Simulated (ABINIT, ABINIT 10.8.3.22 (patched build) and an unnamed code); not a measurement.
# Do two plane-wave codes agree on AlP (F-43m)?

Wanted: a cross-check of GW on AlP (F-43m) between programs and kinds of potentials.

Main program and level: ABINIT 10.8.3.22 (patched build) and the unnamed code; PBE and many-body steps on it, plane waves.

The database entry behind the starting cell differs from later determinations by our own check (0.1 to 0.3 % short, probably kX units), so it need not match the best structure at ambient conditions.

## Step 1: Starting point

It takes space group F-43m (No. 216, cubic). Conventional cell: a = 5.451 Å, b = 5.451 Å, c = 5.451 Å, α = 90.00°, β = 90.00°, γ = 90.00°. Al has 4 P at 2.36 Å nearest. P has 4 Al at 2.36 Å nearest. Farther neighbours are not listed.

As a file:

```cif
data_structure
_symmetry_space_group_name_H-M 'P 1'
_symmetry_Int_Tables_number 1
_cell_length_a 3.8544
_cell_length_b 3.8544
_cell_length_c 3.8544
_cell_angle_alpha 60.000
_cell_angle_beta 60.000
_cell_angle_gamma 60.000
_cell_volume 40.49
loop_
_atom_site_label
_atom_site_type_symbol
_atom_site_fract_x
_atom_site_fract_y
_atom_site_fract_z
_atom_site_occupancy
Al1 Al 0.00000 0.00000 0.00000 1
P2 P 0.25000 0.25000 0.25000 1
```

The cell and positions come from the Crystallography Open Database and are kept as given unless a step says otherwise.

## Step 2: Empty states on the mesh, 4×4×4 mesh, 290 bands

This step: ABINIT 10.8.3.22 (patched build); DFT, PBE, plane waves, norm-conserving pseudopotentials.

The sums over transitions need many empty states on a uniform mesh; this step solves for them.

run.abi

```
acell 3*1.0 Angstrom
rprim 
  -0.000000000000 2.725500000000 2.725500000000
  2.725500000000 -0.000000000000 2.725500000000
  2.725500000000 2.725500000000 -0.000000000000
ntypat 2
znucl 13 15
natom 2
typat 1 2
xred 
  0.000000000000 0.000000000000 0.000000000000
  0.250000000000 0.250000000000 0.250000000000
pp_dirpath "pseudos"
pseudos "Al.upf, P.upf"
ecut 18
ngkpt 4 4 4
nshiftk 1
shiftk 0 0 0
kptopt 1
chksymbreak 0
iscf -2
irdden 1
istwfk *1
nband 290
nbdbuf 26
tolwfr 1e-09
nstep 60
prtvol 0
indata_prefix "in"
outdata_prefix "out"
tmpdata_prefix "tmp"
```

The run is started by

```sh
abinit run.abi > log
```

Numbers of over 12 decimals in the logs are rounded to 6 here.

Log:

```text
.Version 10.8.3.22 of ABINIT. v10.8.2 released Aug 2026.

 Symmetries : space group F-4 3 m (#216); Bravais cF (face-center cubic)
[... echo of the input left out ...]
== DATASET  1 ==================================================================
-   mpi_nproc: 1, omp_nthreads: -1 (-1 if OMP is not activated)

--- !DatasetInfo
iteration_state: {dtset: 1, }
dimensions: {natom: 2, nkpt: 8, mband: 290, nsppol: 1, nspinor: 1, nspden: 1, mpw: 1008, }
cutoff_energies: {ecut:  18.0, pawecutdg:  -1.0, }
[...]
7.16404    7.16404    7.17993    7.17993    7.17993    7.26343    7.26343    7.26555
   7.26555    7.26556    7.26746    7.31804    7.31805    7.31817    7.36841    7.37261
   7.38331    7.38360
 prteigrs : prtvol=0 or 1, do not print more k-points.

== END DATASET(S) ==============================================================
================================================================================

 -outvars: echo values of variables after computation  --------
            nband         290
             nkpt           8
          spgroup         216
 [... the other variables as echoed above ...]

 Calculation completed.
```

Run time: 70 s. Hardware: 1 MPI rank of Arm Neoverse V2, shared host; peak memory 0.09 GiB.

This step gave:

```
gap                                                           : 1.564 eV
k of the valence top                                          : 0, 0, 0
k of the conduction bottom                                    : 0.5, 0.5, 0
least direct gap                                              : 3.325 eV
k points computed                                             : 8
lowest point of the top converged band, above the valence top : 186.3599 eV
```

On this mesh the gap is 1.564 eV.

The density comes from a self-consistent run that is not shown.

## Step 3: Screening, 4×4×4 mesh, 110 bands, screening to 141.5 eV

The RPA dielectric matrix is built and inverted for each q.

This step: RPA screening on PBE, plane waves, norm-conserving pseudopotentials.

Edit run.abi of step 2 so:

```diff
@@ -20,10 +20,11 @@
 chksymbreak 0
-iscf -2
-irdden 1
 istwfk *1
-nband 290
-nbdbuf 26
-tolwfr 1e-09
-nstep 60
-prtvol 0
+occopt 1
+irdwfk 1
+optdriver 3
+nband 110
+ecuteps 5.2
+inclvkb 2
+awtr 1
+symchi 1
 indata_prefix "in"
```

The run is started by

```sh
abinit run.abi > log
```

Log:

```text
.Version 10.8.3.22 of ABINIT. v10.8.2 released Aug 2026.

 Symmetries : space group F-4 3 m (#216); Bravais cF (face-center cubic)
[... echo of the input left out ...]
== DATASET  1 ==================================================================
-   mpi_nproc: 1, omp_nthreads: -1 (-1 if OMP is not activated)

--- !DatasetInfo
iteration_state: {dtset: 1, }
dimensions: {natom: 2, nkpt: 8, mband: 110, nsppol: 1, nspinor: 1, nspden: 1, mpw: 1008, }
cutoff_energies: {ecut:  18.0, pawecutdg:  -1.0, }
electrons: {nelect:   8.00000000E+00, charge:   0.00000000E+00, occopt:   1.00000000E+00, tsmear:   1.00000000E-02, }

 SCREENING: Calculation of the susceptibility and dielectric matrices

 Based on a program developped by R.W. Godby, V. Olevano, G. Onida, and L. Reining.
 Incorporated in ABINIT by V. Olevano, G.-M. Rignanese, and M. Torrent.
.Using double precision arithmetic ; gwpc =  8

[... cell and pseudopotentials left out ...]
--------------------------------------------------------------------------------

 ==== K-mesh for the wavefunctions ====
 Number of points in the irreducible wedge :     8
[... list of points left out ...]
 Together with 24 symmetry operations and time-reversal symmetry
 yields    64 points in the full Brillouin Zone.

 ==== Q-mesh for the screening function ====
 Number of points in the irreducible wedge :     8
[... list of points left out ...]
 Together with 24 symmetry operations and time-reversal symmetry
 yields    64 points in the full Brillouin Zone.

 setmesh: FFT mesh size selected  =    24x   24x   24
          total number of points  =        13824

 vcoul_init : cutoff-mode = AUXILIARY_FUNCTION
 q-points for optical limit:   1
     1)      0.000010    0.000020    0.000030

- screening: taking advantage of time-reversal symmetry
- Maximum band index for partially occupied states nbvw = 4
- Remaining bands to be divided among processors   nbcw = 106
- Number of bands treated by each node ~106

 Number of electrons calculated from density =    8.0000; Expected =    8.0000
 average of density, n =  0.029277
 r_s =    2.0128
 omega_plasma =   16.5051 [eV]

 calculating chi0 at frequencies [eV] :
  1    0.000000E+00    0.000000E+00
  2    0.000000E+00    1.650509E+01

--------------------------------------------------------------------------------
  q-point number  1        q = ( 0.000000, 0.000000, 0.000000) [r.l.u.]
--------------------------------------------------------------------------------
[... chi0 elements left out ...]
 For q-point:  0.000010 0.000020 0.000030
  dielectric constant =  10.6880
  dielectric constant without local fields =  12.1745

  Average fulfillment of the sum rule on Im[epsilon] for q-point    1 :     89.24  [%]
[... wings left out ...]
  q-point number  2        q = ( 0.250000, 0.000000, 0.000000) [r.l.u.]
--------------------------------------------------------------------------------
[... chi0 elements left out ...]
  Average fulfillment of the sum rule on Im[epsilon] for q-point    2 :     91.84  [%]

 [... 6 further q-points ...]
```

Wall time 16 s (1 MPI rank); peak memory 0.26 GiB.

This step gave:

```yaml
eps_infinity_with_local_fields_on_this_mesh_along_the_program_s_q_direction: 10.69
the_same_without_local_fields: 12.17
plasma_frequency: 16.51 eV
plane_waves_in_the_screening_matrix: 169
```

Local fields lower ε∞ by 12 %. On a Γ-centred mesh this coarse the value itself is usually too large, while a short band sum pulls it down.

## Step 4: ABINIT, norm-conserving, Godby-Needs plasmon pole

The self-energy is evaluated for the states that the input lists, and the levels follow from it, in one-shot runs by the linearised quasiparticle equation.

This step: G0W0 on PBE, plane waves, norm-conserving pseudopotentials.

Edit run.abi of step 3 so:

```diff
@@ -23,8 +23,17 @@
 irdwfk 1
-optdriver 3
+optdriver 4
 nband 110
+gwcalctyp 0
+ecutsigx 18
+symsigma 1
+nkptgw 2
+kptgw 
+  0.0000000000 0.0000000000 0.0000000000
+  0.5000000000 0.5000000000 0.0000000000
+bdgw 
+  2 8
+  3 6
 ecuteps 5.2
-inclvkb 2
-awtr 1
-symchi 1
+irdscr 1
+ppmodel 1
 indata_prefix "in"
```

The run is started by

```sh
abinit run.abi > log
```

Log:

```text
.Version 10.8.3.22 of ABINIT. v10.8.2 released Aug 2026.

 Symmetries : space group F-4 3 m (#216); Bravais cF (face-center cubic)
[... echo of the input left out ...]
== DATASET  1 ==================================================================
-   mpi_nproc: 1, omp_nthreads: -1 (-1 if OMP is not activated)

--- !DatasetInfo
iteration_state: {dtset: 1, }
dimensions: {natom: 2, nkpt: 8, mband: 110, nsppol: 1, nspinor: 1, nspden: 1, mpw: 1008, }
cutoff_energies: {ecut:  18.0, pawecutdg:  -1.0, }
electrons: {nelect:   8.00000000E+00, charge:   0.00000000E+00, occopt:   1.00000000E+00, tsmear:   1.00000000E-02, }

 SIGMA: Calculation of the GW corrections

 Based on a program developped by R.W. Godby, V. Olevano, G. Onida, and L. Reining.
 Incorporated in ABINIT by V. Olevano, G.-M. Rignanese, and M. Torrent.
.Using double precision arithmetic ; gwpc =  8

[... cell and pseudopotentials left out ...]
--------------------------------------------------------------------------------

 ==== K-mesh for the wavefunctions ====
 Number of points in the irreducible wedge :     8
[... list of points left out ...]
 Together with 24 symmetry operations and time-reversal symmetry
 yields    64 points in the full Brillouin Zone.

 ==== Q-mesh for screening function ====
 Number of points in the irreducible wedge :     8
[... list of points left out ...]
 Together with 24 symmetry operations and time-reversal symmetry
 yields    64 points in the full Brillouin Zone.

 vcoul_init : cutoff-mode = AUXILIARY_FUNCTION
 q-points for optical limit:   1
     1)      0.000010    0.000020    0.000030
 setmesh: FFT mesh size selected  =    27x   27x   27
          total number of points  =        19683

 Number of electrons calculated from density =    8.0000; Expected =    8.0000
 average of density, n =  0.029277
 r_s =    2.0128
 omega_plasma =   16.5051 [eV]

 === KS Band Gaps ===
  >>>> For spin  1
   Minimum direct gap =   3.3252 [eV], located at k-point      :   0.0000  0.0000  0.0000
   Fundamental gap    =   1.5639 [eV], Top of valence bands at :   0.0000  0.0000  0.0000
                                       Bottom of conduction at :   0.5000  0.5000  0.0000
 SIGMA fundamental parameters:
 PLASMON POLE MODEL  1
 number of plane-waves for SigmaX                  965
 number of plane-waves for SigmaC and W            169
 number of plane-waves for wavefunctions           965
 number of bands                                   110
 number of independent spin polarizations            1
 number of spinorial components                      1
 number of k-points in IBZ                           8
 number of q-points in IBZ                           8
 number of symmetry operations                      24
 number of k-points in BZ                           64
 number of q-points in BZ                           64
 number of frequencies for dSigma/dE                 9
 frequency step for dSigma/dE [eV]                0.25
 number of omega for Sigma on real axis              0
 max omega for Sigma on real axis  [eV]           0.00
 zcut for avoiding poles [eV]                     0.10

 EPSILON^-1 parameters (SCR file):
 dimension of the eps^-1 matrix on file            169
 dimension of the eps^-1 matrix used               169
 number of plane-waves for wavefunctions           965
 number of bands                                   110
 number of q-points in IBZ                           8
 number of frequencies                               2
 number of real frequencies                          1
 number of imag frequencies                          1

 matrix elements of self-energy operator (all in [eV])

 Perturbative Calculation

--- !SelfEnergy_ee
iteration_state: {dtset: 1, }
kpoint     : [   0.000,    0.000,    0.000, ]
spin       : 1
KS_gap     :    3.325
QP_gap     :    4.222
Delta_QP_KS:    0.897
data: !SigmaeeData |
     Band     E0 <VxcDFT>   SigX SigC(E0)      Z dSigC/dE  Sig(E)    E-E0       E
        2   3.875 -11.917 -14.194   1.376   0.766  -0.305 -12.607  -0.690   3.185
        3   3.875 -11.917 -14.194   1.376   0.766  -0.305 -12.607  -0.690   3.185
        4   3.875 -11.917 -14.194   1.376   0.766  -0.305 -12.607  -0.690   3.185
        5   7.200 -10.063  -5.461  -4.337   0.779  -0.283  -9.856   0.206   7.407
        6   8.440  -9.549  -4.917  -4.308   0.777  -0.287  -9.297   0.252   8.691
        7   8.440  -9.549  -4.917  -4.308   0.777  -0.287  -9.297   0.252   8.691
        8   8.440  -9.549  -4.917  -4.308   0.777  -0.287  -9.297   0.252   8.691

--- !SelfEnergy_ee
iteration_state: {dtset: 1, }
kpoint     : [   0.500,    0.500,    0.000, ]
spin       : 1
KS_gap     :    3.679
QP_gap     :    4.552
Delta_QP_KS:    0.872
data: !SigmaeeData |
     Band     E0 <VxcDFT>   SigX SigC(E0)      Z dSigC/dE  Sig(E)    E-E0       E
        3   1.760 -10.976 -14.079   2.041   0.756  -0.323 -11.779  -0.804   0.956
        4   1.760 -10.976 -14.079   2.041   0.756  -0.323 -11.779  -0.804   0.956
        5   5.439  -8.285  -4.492  -3.707   0.795  -0.258  -8.216   0.069   5.508
        6   6.343  -9.002  -4.950  -3.799   0.791  -0.265  -8.802   0.200   6.543

== END DATASET(S) ==============================================================
================================================================================

 -outvars: echo values of variables after computation  --------
           etotal      0.0000000000E+00
            nband         110
             nkpt           8
          spgroup         216
 [... the other variables as echoed above ...]

 Calculation completed.
```

The job ended after 15 s (1 MPI rank; peak memory 0.27 GiB).

Numbers from this step:

| Item | Value |
| --- | --- |
| G0W0 gap on the points computed | 2.323 eV |
| starting gap on the mesh | 1.564 eV |
| k of the valence top | 0, 0, 0 |
| k of the conduction bottom | 0.5, 0.5, 0 |
| Z at the valence top | 0.766 |
| Z at the conduction bottom | 0.795 |
| least direct G0W0 gap on the computed points | 4.222 eV |

The gap on the mesh goes from 1.56 eV to 2.32 eV, a correction of +0.76 eV.

## Step 5: Screening, 4×4×4 mesh, 110 bands, screening to 141.5 eV

This step: RPA screening on PBE, plane waves, norm-conserving pseudopotentials.

Edit run.abi of step 4 so:

```diff
@@ -23,17 +23,14 @@
 irdwfk 1
-optdriver 4
+optdriver 3
 nband 110
-gwcalctyp 0
-ecutsigx 18
-symsigma 1
-nkptgw 2
-kptgw 
-  0.0000000000 0.0000000000 0.0000000000
-  0.5000000000 0.5000000000 0.0000000000
-bdgw 
-  2 8
-  3 6
 ecuteps 5.2
-irdscr 1
-ppmodel 1
+inclvkb 2
+awtr 1
+symchi 1
+gwcalctyp 2
+nfreqre 16
+freqremax 40 eV
+nfreqim 8
+spmeth 1
+nomegasf 120
 indata_prefix "in"
```

The run is started by

```sh
abinit run.abi > log
```

Log:

```text
.Version 10.8.3.22 of ABINIT. v10.8.2 released Aug 2026.

 Symmetries : space group F-4 3 m (#216); Bravais cF (face-center cubic)
[... echo of the input left out ...]
== DATASET  1 ==================================================================
-   mpi_nproc: 1, omp_nthreads: -1 (-1 if OMP is not activated)

--- !DatasetInfo
iteration_state: {dtset: 1, }
dimensions: {natom: 2, nkpt: 8, mband: 110, nsppol: 1, nspinor: 1, nspden: 1, mpw: 1008, }
cutoff_energies: {ecut:  18.0, pawecutdg:  -1.0, }
electrons: {nelect:   8.00000000E+00, charge:   0.00000000E+00, occopt:   1.00000000E+00, tsmear:   1.00000000E-02, }

 SCREENING: Calculation of the susceptibility and dielectric matrices

 Based on a program developped by R.W. Godby, V. Olevano, G. Onida, and L. Reining.
 Incorporated in ABINIT by V. Olevano, G.-M. Rignanese, and M. Torrent.
.Using double precision arithmetic ; gwpc =  8

[... cell and pseudopotentials left out ...]
--------------------------------------------------------------------------------

 ==== K-mesh for the wavefunctions ====
 Number of points in the irreducible wedge :     8
[... list of points left out ...]
 Together with 24 symmetry operations and time-reversal symmetry
 yields    64 points in the full Brillouin Zone.

 ==== Q-mesh for the screening function ====
 Number of points in the irreducible wedge :     8
[... list of points left out ...]
 Together with 24 symmetry operations and time-reversal symmetry
 yields    64 points in the full Brillouin Zone.

 setmesh: FFT mesh size selected  =    24x   24x   24
          total number of points  =        13824

 vcoul_init : cutoff-mode = AUXILIARY_FUNCTION
 q-points for optical limit:   1
     1)      0.000010    0.000020    0.000030

- screening: taking advantage of time-reversal symmetry
- Maximum band index for partially occupied states nbvw = 4
- Remaining bands to be divided among processors   nbcw = 106
- Number of bands treated by each node ~106

 Number of electrons calculated from density =    8.0000; Expected =    8.0000
 average of density, n =  0.029277
 r_s =    2.0128
 omega_plasma =   16.5051 [eV]

 calculating chi0 at frequencies [eV] :
  1    0.000000E+00    0.000000E+00
  2    2.666667E+00    0.000000E+00
  3    5.333333E+00    0.000000E+00
[...]
23    0.000000E+00    4.203560E+01
 24    0.000000E+00    5.918659E+01

--------------------------------------------------------------------------------
  q-point number  1        q = ( 0.000000, 0.000000, 0.000000) [r.l.u.]
--------------------------------------------------------------------------------
[... chi0 elements left out ...]
  [... further frequencies ...]

 No. of calculated frequencies >  15, stop printing
 For q-point:  0.000010 0.000020 0.000030
  dielectric constant =  10.8340
  dielectric constant without local fields =  12.3502

  Average fulfillment of the sum rule on Im[epsilon] for q-point    1 :     89.25  [%]
[... wings left out ...]
  q-point number  2        q = ( 0.250000, 0.000000, 0.000000) [r.l.u.]
--------------------------------------------------------------------------------
[... chi0 elements left out ...]
  [... further frequencies ...]

 No. of calculated frequencies >  15, stop printing
  Average fulfillment of the sum rule on Im[epsilon] for q-point    2 :     91.84  [%]

 [... 6 further q-points ...]
```

Run time: 31 s. Hardware: 1 MPI rank; peak memory 0.32 GiB.

This step gave:

| Property | Result |
| --- | --- |
| ε∞ with local fields, on this mesh, along the program's q direction | 10.83 |
| the same without local fields | 12.35 |
| plasma frequency | 16.51 eV |
| plane waves in the screening matrix | 169 |

(Part 1 of 2 ends here.)

[Paths, hosts, dates, memory and timing lines, banners, echoed tables and standing remarks are left out of the program output.]

[Logs are printed without paths, hosts, clocks, repeated set-up lines and the standing remarks that a program may print on its own settings, such as how far it seeks lower states.]

[Runs of the session that timed out or met a known fault of the program may be left out.]

[Hosts, paths, dates, database ids (printed as entryN), source tags and the programs' standing remarks are cut or masked in the printed files.]

[G0W0 gaps are taken among the corrected bands and points alone; a level outside them can change the order at an edge.]

[Where the unnamed code stands beside ABINIT at settings called matched, ABINIT's density can come from a denser mesh and the files from another edition; pairs whose starting gaps differed by over 0.03 eV were left out, so agreement reads better than it is.]
